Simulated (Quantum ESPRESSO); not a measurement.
# SiC (Moissanite 3C): converging a phonon run, part 4 of 4

Wanted: convergence of the phonon frequencies of SiC (Moissanite 3C).

Quantum ESPRESSO 7.5; DFT LDA, scalar-relativistic, plane waves, PseudoDojo norm-conserving pseudopotentials.

So far. Step 18 (Linear response at Γ, k mesh 14×14×14): The highest optical mode without the LO-TO term lies at 798.1 cm⁻¹, +0.0 from the run before. The relaxed cell has a = 4.326 Å (conventional setting).

### 20. Zone-centre response, k mesh 16×16×16

It starts from a fresh copy of the ground state of step 19.

File ph.in:

```
phonons
&inputph
   prefix = 'x'
   outdir = './tmp'
   fildyn = 's.dyn'
   tr2_ph = 1.0d-18
   epsil = .true.
/
0.000000000000 0.000000000000 0.000000000000
```

On the command line:

```
$ OMP_NUM_THREADS=1 mpirun -n 4 ph.x -nk 4 -in ph.in > ph.out
```

Log:

```text
[banners, grids, parts of the stress and lines that vanish by symmetry left out]
[banner, memory and clock lines left out]
Program PHONON v.7.5

[...]
Exchange-correlation= PW
                           (   1   4   0   0   0   0   0)
[...]
kinetic-energy cut-off    =      90.0000  Ry
     charge density cut-off    =     360.0000  Ry
     convergence threshold     =      1.0E-18
[...]
Exchange-correlation= PW
                           (   1   4   0   0   0   0   0)
[...]
q = (   0.0000000   0.0000000   0.0000000 )
     25 Sym.Ops. (with q -> -q+G )
     G cutoff =  304.6420  (  15665 G-vectors)     FFT grid: ( 36, 36, 36)
     number of k points=   145
[...]
Mode symmetry, T_d (-43m)  point group:
[...]
Dielectric constant
[...]
End of electric fields calculation
          Dielectric constant in cartesian axis
          (       6.869701787      -0.000000000      -0.000000000 )
[...]
Ey  (       -0.00000        2.72239        0.00000 )
      Ez  (       -0.00000        0.00000        2.72239 )
           atom    2  C     Mean Z*:       -2.72242
      Ex  (       -2.72242       -0.00000        0.00000 )
      Ey  (       -0.00000       -2.72242       -0.00000 )
      Ez  (        0.00000       -0.00000       -2.72242 )
          Effective charges Sum: Mean:       -0.00003
[...]
Effective charges (d Force / dE) in cartesian axis with asr applied:
           atom    1  Si    Mean Z*:        2.72240
[...]
atom    2  C     Mean Z*:       -2.72240
[...]
q = (    0.000000000   0.000000000   0.000000000 )
[...]
freq (    1) =       0.045656 [THz] =       1.522912 [cm-1]
     freq (    2) =       0.045656 [THz] =       1.522912 [cm-1]
     freq (    3) =       0.045656 [THz] =       1.522912 [cm-1]
     freq (    4) =      23.926501 [THz] =     798.102152 [cm-1]
     freq (    5) =      23.926501 [THz] =     798.102152 [cm-1]
     freq (    6) =      23.926501 [THz] =     798.102152 [cm-1]
[...]
Mode symmetry, T_d (-43m)  point group:
     freq (   1-   3) =          1.5  [cm-1]   --> T_2  G_15 P_4   I+R
     freq (   4-   6) =        798.1  [cm-1]   --> T_2  G_15 P_4   I+R
```

Elapsed: 1.9 min, on 4 MPI ranks of Arm Neoverse V2, shared host.

The highest optical mode without the LO-TO term lies at 798.1 cm⁻¹, +0.0 from the run before.

### 21. The series together: k divisions

No sum rule. Series, by row:

```
k divisions (longest)  mode 1 (cm⁻¹)  mode 2 (cm⁻¹)  mode 3 (cm⁻¹)  mode 4 (cm⁻¹)  mode 5 (cm⁻¹)  mode 6 (cm⁻¹)  mean ε∞  pressure (GPa)  CPU time (s)
                    4           0.51           0.51           0.51          800.8          800.8          800.8    9.313            0.41          38.8
                    6          -0.99          -0.99          -0.99          798.5          798.5          798.5    7.466            0.05          66.5
                    8          -0.74          -0.74          -0.74          798.2          798.2          798.2    7.021            0.01         117.9
                   10           0.93           0.93           0.93          798.1          798.1          798.1    6.908            0.01         177.1
                   12          -0.95          -0.95          -0.95          798.1          798.1          798.1    6.879            0.01         261.7
                   14           0.97           0.97           0.97          798.1          798.1          798.1    6.872            0.01           372
                   16           1.52           1.52           1.52          798.1          798.1          798.1     6.87            0.01         516.8
```

Shifts of the modes along the series. Frequency less that of the tightest run, optical mode 1 against k divisions:

```
k divisions  frequency less that of the tightest run, optical mode 1 (cm⁻¹)
       4.00                                                            2.66
       6.00                                                            0.39
       8.00                                                            0.06
      10.00                                                            0.01
      12.00                                                               0
      14.00                                                               0
      16.00                                                               0
```

The optical modes lie up to 2.7 cm⁻¹ from the reference run of the series, and 0.00 cm⁻¹ in the run next to it. These are the frequencies of ph.x before the sum rule.

### 22. Outcome

| Item | Value |
| --- | --- |
| space group after relaxation | F-43m |
| volume per atom | 10.1 Å³ |
| gap on the k-mesh | 1.31 eV |
| highest optical zone-centre mode (no LO-TO term) | 798.1 cm⁻¹ |
| highest mode moved by the LO-TO term | 973.9 cm⁻¹ |
| mean high-frequency dielectric constant | 6.88 |
| largest Born charge in size (third of the trace) | 2.72 e |
| mean static dielectric constant | 10.2 |
| imaginary optical modes at the zone centre (no q mesh in this session) | none |
| shift between the two tightest values of k divisions | 0 cm⁻¹ |

What this shows: The step to the tightest k divisions moves no mode (acoustic ones at Γ apart) by more than 0.05 cm⁻¹, and from k divisions 6 on these modes hold within 1 cm⁻¹ of the tightest run. Over the series in k divisions the highest listed mode runs from 798.1 to 800.8 cm⁻¹ and the CPU time spans a factor of 13. At the LDA level the optical modes of SiC (Moissanite 3C) at the zone centre (no LO-TO term) lie at 798 cm⁻¹. Along the directions run, the highest mode that the macroscopic field moves lies at 974 cm⁻¹. Lattice motion raises the mean dielectric constant from 6.879 to 10.24. The Lyddane-Sachs-Teller relation holds: (ωLO/ωTO)² is 1.49 and ε₀/ε∞ is 1.49. These are harmonic frequencies at zero temperature: anharmonic shifts and linewidths and thermal expansion are left out.

Comparison with the measured values:

| quantity | measured | LDA PseudoDojo norm-conserving, Quantum ESPRESSO |
| --- | --- | --- |
| lattice constant a (Å) | 4.357 | 4.326 (-0.7 %) |
| ε∞ (mean of the tensor) | 6.49 | 6.88 (+6.0 %) |
| Raman mode, TO at Gamma (degenerate … (cm⁻¹) | 796 | 798 (+0.3 %) |
| infrared mode, TO at Gamma (cm⁻¹) | 797.5 | 798 (+0.1 %) |

Measured values from arxiv:1210.3244 (2012), arxiv:astro-ph/9903031 (1999), arxiv:cond-mat/0701342 (2007) and arxiv:0803.1210 (2008).

How well it matches: The lattice constant a is off by -0.7 %: fair agreement. The ε∞ is off by +6.0 %: good agreement. The Raman mode is off by +0.3 %: good agreement. The infrared mode is off by +0.1 %: good agreement. The grades are ours: good and fair within 0.7 and 1.5 % for the lattice constant a, 7 and 18 % for the ε∞, 3 and 7 % for the Raman mode and 3 and 7 % for the infrared mode. For lattice constants, Raman mode and infrared mode the calculation has a static lattice, without zero-point motion or thermal expansion (measured at up to 300 K).

[Host names and launcher messages were left out of these logs when they were recorded.]

[Logs are printed without paths, hosts, clocks, repeated set-up lines and the standing remarks that a program may print on its own settings, such as how far it seeks lower states.]

[Hosts, paths, dates, database ids (printed as entryN), source tags and the programs' standing remarks are cut or masked in the printed files.]
